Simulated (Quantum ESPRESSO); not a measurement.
Computed results, one entry a study.

```
! title: Pb (Lead): phonons by linear response
! method: DFT LDA, scalar-relativistic, plane waves, PseudoDojo norm-conserving pseudopotentials
! program: Quantum ESPRESSO 7.5
! settings of one run: cutoff 62 Ry, 12×12×12 k-mesh, Marzari-Vanderbilt occupations, smearing width 0.02 Ry, response threshold 1.00e-18, 4×4×4 q-mesh
! notes: Spin-orbit coupling is left out, which can matter for the heavy elements here. In a metal the frequencies hang on the k mesh and the smearing, most of all near Kohn anomalies.
! space group after relaxation: Fm-3m
! volume per atom: 29.2 Å³
! q mesh: 4×4×4
! lowest mode on the q mesh (acoustic ones at the zone centre apart): 24.0 cm⁻¹
! zero-point energy per atom: 8.9 meV
! heat capacity at 300 K: 24.8 J/(mol atoms K)
! vibrational entropy at 300 K: 62.8 J/(mol atoms K)
! imaginary modes on the q mesh: none
CELL_PARAMETERS angstrom
-2.44419 0.00000 2.44419
0.00000 2.44419 2.44419
-2.44419 2.44419 0.00000
ATOMIC_POSITIONS crystal
Pb 0.00000 0.00000 0.00000
```

Wall times in the study that this comes from, which may hold more runs than are used here (LDA, Pb, 1 atom), on shared hosts:

| program | run | k-mesh | cutoff | q-mesh | hardware | runs | wall time |
| --- | --- | --- | --- | --- | --- | --- | --- |
| Quantum ESPRESSO's pw.x | SCF | 6×6×6 | 62 Ry | – | 4 MPI ranks of Arm Neoverse V2 | 1 | 1.3 s |
| Quantum ESPRESSO's pw.x | cell relaxation | 12×12×12 | 74 Ry | – | 4 MPI ranks of Arm Neoverse V2 | 1 | 27 s |
| Quantum ESPRESSO's pw.x | SCF | 12×12×12 | 62 Ry | – | 4 MPI ranks of Arm Neoverse V2 | 1 | 5 s |
| Quantum ESPRESSO's ph.x | phonons by linear response | 12×12×12 | 62 Ry | 4×4×4 | 4 MPI ranks of Arm Neoverse V2 | 1 | 29 min |
| Quantum ESPRESSO's q2r.x | real-space force constants | 12×12×12 | 62 Ry | 4×4×4 | 1 thread of Arm Neoverse V2 | 1 | 0.46 s |
| Quantum ESPRESSO's matdyn.x | phonon dispersion | 12×12×12 | 62 Ry | 4×4×4 | 1 thread of Arm Neoverse V2 | 2 | 0.46 s each |
| Quantum ESPRESSO's matdyn.x | phonon density of states | 12×12×12 | 62 Ry | 4×4×4 | 1 thread of Arm Neoverse V2 | 1 | 1 s |

Each time is that of one step. Some steps read the files of earlier runs, which need not all be listed here.

[Host names and launcher messages were left out of these logs when they were recorded.]

[Logs are printed without paths, hosts, clocks, repeated set-up lines and the standing remarks that a program may print on its own settings, such as how far it seeks lower states.]

[Hosts, paths, dates, database ids (printed as entryN), source tags and the programs' standing remarks are cut or masked in the printed files.]
